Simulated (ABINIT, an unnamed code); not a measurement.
# Converging GW for Sr3AsN (Pm-3m) in ABINIT

What does each rung of G0W0 on Sr3AsN (Pm-3m) cost, and what does it buy?

Main program and level: ABINIT 10.8.3; PBEsol and many-body steps on it, plane waves.

This is a report of a sequence of runs, with most program output left out.

**1. Set-up**

The structure is cubic, space group Pm-3m (No. 221). The conventional cell has a = 5.096 Å, b = 5.096 Å, c = 5.096 Å, α = 90.00°, β = 90.00°, γ = 90.00°. Sr has 2 N at 2.55 Å and 4 As at 3.60 Å and 8 Sr at 3.60 Å nearest. As has 12 Sr at 3.60 Å nearest. Nearest to N lie 6 Sr at 2.55 Å. Farther neighbours and most contacts between anions are not listed.

The cell and positions are those that the Materials Project relaxed with its own functionals (PBE, PBE+U or r2SCAN), kept fixed.

**2. Empty states on the mesh, 2×2×2 mesh, 267 bands**

This step: ABINIT 10.8.3; DFT, PBEsol, plane waves, norm-conserving pseudopotentials.

The sums over transitions need many empty states on a uniform mesh; this step solves for them.

Contents of run.abi:

```
acell 3*1.0 Angstrom
rprim 
  5.095669390000 0.000000000000 0.000000000000
  0.000000000000 5.095669390000 0.000000000000
  0.000000000000 0.000000000000 5.095669390000
ntypat 3
znucl 38 33 7
natom 5
typat 1 1 1 2 3
xred 
  0.000000000000 0.500000000000 0.500000000000
  0.500000000000 0.000000000000 0.500000000000
  0.500000000000 0.500000000000 0.000000000000
  0.000000000000 0.000000000000 0.000000000000
  0.500000000000 0.500000000000 0.500000000000
pp_dirpath "pseudos"
pseudos "Sr.upf, As.upf, N.upf"
ecut 44
ngkpt 2 2 2
nshiftk 1
shiftk 0 0 0
kptopt 1
chksymbreak 0
iscf -2
irdden 1
istwfk *1
nband 267
nbdbuf 24
tolwfr 1e-09
nstep 60
prtvol 0
indata_prefix "in"
outdata_prefix "out"
tmpdata_prefix "tmp"
```

On the command line:

```console
$ OMP_NUM_THREADS=1 mpirun -n 4 abinit run.abi > log
```

Wall time 3.5 min (4 MPI ranks of AMD EPYC 7R32 (Zen 2), shared host); peak memory 0.63 GiB; 14 min of CPU time.

Numbers from this step:

| Item | Value |
| --- | --- |
| gap | 0.4030 eV |
| k of the valence top | 0, 0, 0 |
| k of the conduction bottom | 0, 0, 0 |
| least direct gap | 0.4030 eV |
| k points computed | 4 |
| lowest point of the top converged band, above the valence top | 69.5428 eV |

On this mesh the gap is 0.403 eV.

The density comes from a self-consistent run that is not shown.

**3. Screening, 2×2×2 mesh, 55 bands, screening to 62.6 eV**

The RPA dielectric matrix is built and inverted for each q.

This step: RPA screening on PBEsol, plane waves, norm-conserving pseudopotentials.

Changes to run.abi since step 2:

```diff
@@ -23,10 +23,11 @@
 chksymbreak 0
-iscf -2
-irdden 1
 istwfk *1
-nband 267
-nbdbuf 24
-tolwfr 1e-09
-nstep 60
-prtvol 0
+occopt 1
+irdwfk 1
+optdriver 3
+nband 55
+ecuteps 2.3
+inclvkb 2
+awtr 1
+symchi 1
 indata_prefix "in"
```

Run time: 14 s. Hardware: 4 MPI ranks; peak memory 1.2 GiB; 55 s of CPU time.

This step gave:

| Quantity | Value |
| --- | --- |
| ε∞ with local fields, on this mesh, along the program's q direction | 173.4 |
| the same without local fields | 191.5 |
| plasma frequency | 24.59 eV |
| plane waves in the screening matrix | 147 |

Local fields lower ε∞ by 9 %. The value itself is an artefact of the mesh, where one narrow direct gap carries too much weight.

**4. 55 bands, 62.6 eV**

The self-energy is evaluated for the states that the input lists, and the levels follow from it, in one-shot runs by the linearised quasiparticle equation.

This step: G0W0 on PBEsol, plane waves, norm-conserving pseudopotentials.

Changes to run.abi since step 3:

```diff
@@ -26,8 +26,15 @@
 irdwfk 1
-optdriver 3
+optdriver 4
 nband 55
+gwcalctyp 0
+ecutsigx 44
+symsigma 1
+nkptgw 1
+kptgw 
+  0.0000000000 0.0000000000 0.0000000000
+bdgw 
+  27 32
 ecuteps 2.3
-inclvkb 2
-awtr 1
-symchi 1
+irdscr 1
+ppmodel 1
 indata_prefix "in"
```

Elapsed: 8.8 s, on 4 MPI ranks; peak memory 1.1 GiB; 34 s of CPU time.

Numbers from this step:

| Property | Result |
| --- | --- |
| G0W0 gap on the points computed | 0.6760 eV |
| starting gap on the mesh | 0.4030 eV |
| k of the valence top | 0, 0, 0 |
| k of the conduction bottom | 0, 0, 0 |
| Z at the valence top | 0.753 |
| Z at the conduction bottom | 0.814 |
| least direct G0W0 gap on the computed points | 0.6760 eV |

The gap on the mesh goes from 0.40 eV to 0.68 eV, a correction of +0.27 eV.

**5. Screening, 2×2×2 mesh, 116 bands, screening to 114.3 eV**

This step: RPA screening on PBEsol, plane waves, norm-conserving pseudopotentials.

Changes to run.abi since step 4:

```diff
@@ -26,15 +26,8 @@
 irdwfk 1
-optdriver 4
-nband 55
-gwcalctyp 0
-ecutsigx 44
-symsigma 1
-nkptgw 1
-kptgw 
-  0.0000000000 0.0000000000 0.0000000000
-bdgw 
-  27 32
-ecuteps 2.3
-irdscr 1
-ppmodel 1
+optdriver 3
+nband 116
+ecuteps 4.2
+inclvkb 2
+awtr 1
+symchi 1
 indata_prefix "in"
```

The job ended after 36 s (4 MPI ranks; peak memory 1.7 GiB; 2.4 min of CPU time).

Numbers from this step:

```yaml
eps_infinity_with_local_fields_on_this_mesh_along_the_program_s_q_direction: 173.4
the_same_without_local_fields: 191.6
plasma_frequency: 24.59 eV
plane_waves_in_the_screening_matrix: 365
```

**6. 116 bands, 114.3 eV**

This step: G0W0 on PBEsol, plane waves, norm-conserving pseudopotentials.

Changes to run.abi since step 5:

```diff
@@ -26,8 +26,15 @@
 irdwfk 1
-optdriver 3
+optdriver 4
 nband 116
+gwcalctyp 0
+ecutsigx 44
+symsigma 1
+nkptgw 1
+kptgw 
+  0.0000000000 0.0000000000 0.0000000000
+bdgw 
+  27 32
 ecuteps 4.2
-inclvkb 2
-awtr 1
-symchi 1
+irdscr 1
+ppmodel 1
 indata_prefix "in"
```

Elapsed: 11 s, on 4 MPI ranks; peak memory 1.3 GiB.

This step gave:

```yaml
g0w0_gap_on_the_points_computed: 0.5280 eV
starting_gap_on_the_mesh: 0.4030 eV
k_of_the_valence_top: 0, 0, 0
k_of_the_conduction_bottom: 0, 0, 0
z_at_the_valence_top: 0.75
z_at_the_conduction_bottom: 0.807
least_direct_g0w0_gap_on_the_computed_points: 0.5280 eV
```

Against G0W0 in ABINIT (2×2×2 mesh, 55 bands, screening to 62.6 eV, Godby-Needs plasmon pole), the gap moves by −0.148 eV.

**7. Screening, 2×2×2 mesh, 243 bands, screening to 176.9 eV**

This step: RPA screening on PBEsol, plane waves, norm-conserving pseudopotentials.

Changes to run.abi since step 6:

```diff
@@ -26,15 +26,8 @@
 irdwfk 1
-optdriver 4
-nband 116
-gwcalctyp 0
-ecutsigx 44
-symsigma 1
-nkptgw 1
-kptgw 
-  0.0000000000 0.0000000000 0.0000000000
-bdgw 
-  27 32
-ecuteps 4.2
-irdscr 1
-ppmodel 1
+optdriver 3
+nband 243
+ecuteps 6.5
+inclvkb 2
+awtr 1
+symchi 1
 indata_prefix "in"
```

Run time: 2 min. Hardware: 4 MPI ranks; peak memory 2.3 GiB.

Numbers from this step:

| Property | Result |
| --- | --- |
| ε∞ with local fields, on this mesh, along the program's q direction | 173.5 |
| the same without local fields | 191.6 |
| plasma frequency | 24.59 eV |
| plane waves in the screening matrix | 739 |

**8. 243 bands, 176.9 eV**

This step: G0W0 on PBEsol, plane waves, norm-conserving pseudopotentials.

Changes to run.abi since step 7:

```diff
@@ -26,8 +26,15 @@
 irdwfk 1
-optdriver 3
+optdriver 4
 nband 243
+gwcalctyp 0
+ecutsigx 44
+symsigma 1
+nkptgw 1
+kptgw 
+  0.0000000000 0.0000000000 0.0000000000
+bdgw 
+  27 32
 ecuteps 6.5
-inclvkb 2
-awtr 1
-symchi 1
+irdscr 1
+ppmodel 1
 indata_prefix "in"
```

It took 47 s on 4 MPI ranks; peak memory 2.4 GiB.

This step gave:

```
G0W0 gap on the points computed              : 0.617 eV
starting gap on the mesh                     : 0.4030 eV
k of the valence top                         : 0, 0, 0
k of the conduction bottom                   : 0, 0, 0
least direct G0W0 gap on the computed points : 0.617 eV
```

Against G0W0 in ABINIT (2×2×2 mesh, 116 bands, screening to 114.3 eV, Godby-Needs plasmon pole), the gap moves by +0.089 eV.

**9. Side by side**

Times are wall times on 4 MPI ranks of AMD EPYC 7R32 (Zen 2), shared host, good to a factor of about two. A run's time includes the screening step that it read.

```
                run   mesh  bands  screening cutoff (eV)  DFT gap (eV)  gap on the mesh (eV)  direct (eV)  ε∞ used     time
  55 bands, 62.6 eV  2×2×2     55                   62.6         0.403                 0.676        0.676   173.38     23 s
116 bands, 114.3 eV  2×2×2    116                  114.3         0.403                 0.528        0.528   173.40     48 s
243 bands, 176.9 eV  2×2×2    243                  176.9         0.403                 0.617        0.617   173.55  2.8 min
```

**10. Outcome**

| Item | Value |
| --- | --- |
| 55 bands, 62.6 eV | 0.676 eV |
| 116 bands, 114.3 eV | 0.528 eV |
| 243 bands, 176.9 eV | 0.617 eV |
| known limits | not at the basis limit; screening runs away on this mesh; no spin-orbit coupling; coarse k mesh |

**Reading.** From the first rung to the last the gap moves by −0.06 eV for 7.3 times the time. The gap turns back along the series, so no limit is drawn from it. In the G0W0 runs levels were corrected at 1 k point alone, so a gap called «on the mesh» is the least over those, and an edge elsewhere would be missed. The 2×2×2 mesh is coarse for this cell, which bears on the long-range parts of exchange and screening. On this mesh the RPA ε∞ passes 90, more than nearly any semiconductor shows; a coarse mesh does this where one point with a narrow direct gap carries much weight. The screening is then too strong, and the G0W0 gap should not be taken as the material's. The many-body steps are scalar-relativistic: spin-orbit coupling is not in them.

[Paths, hosts, dates, memory and timing lines, banners, echoed tables and standing remarks are left out of the program output.]

[Logs are printed without paths, hosts, clocks, repeated set-up lines and the standing remarks that a program may print on its own settings, such as how far it seeks lower states.]

[Runs of the session that timed out or met a known fault of the program may be left out.]

[Hosts, paths, dates, database ids (printed as entryN), source tags and the programs' standing remarks are cut or masked in the printed files.]

[G0W0 gaps are taken among the corrected bands and points alone; a level outside them can change the order at an edge.]

[Where the unnamed code stands beside ABINIT at settings called matched, ABINIT's density can come from a denser mesh and the files from another edition; pairs whose starting gaps differed by over 0.03 eV were left out, so agreement reads better than it is.]
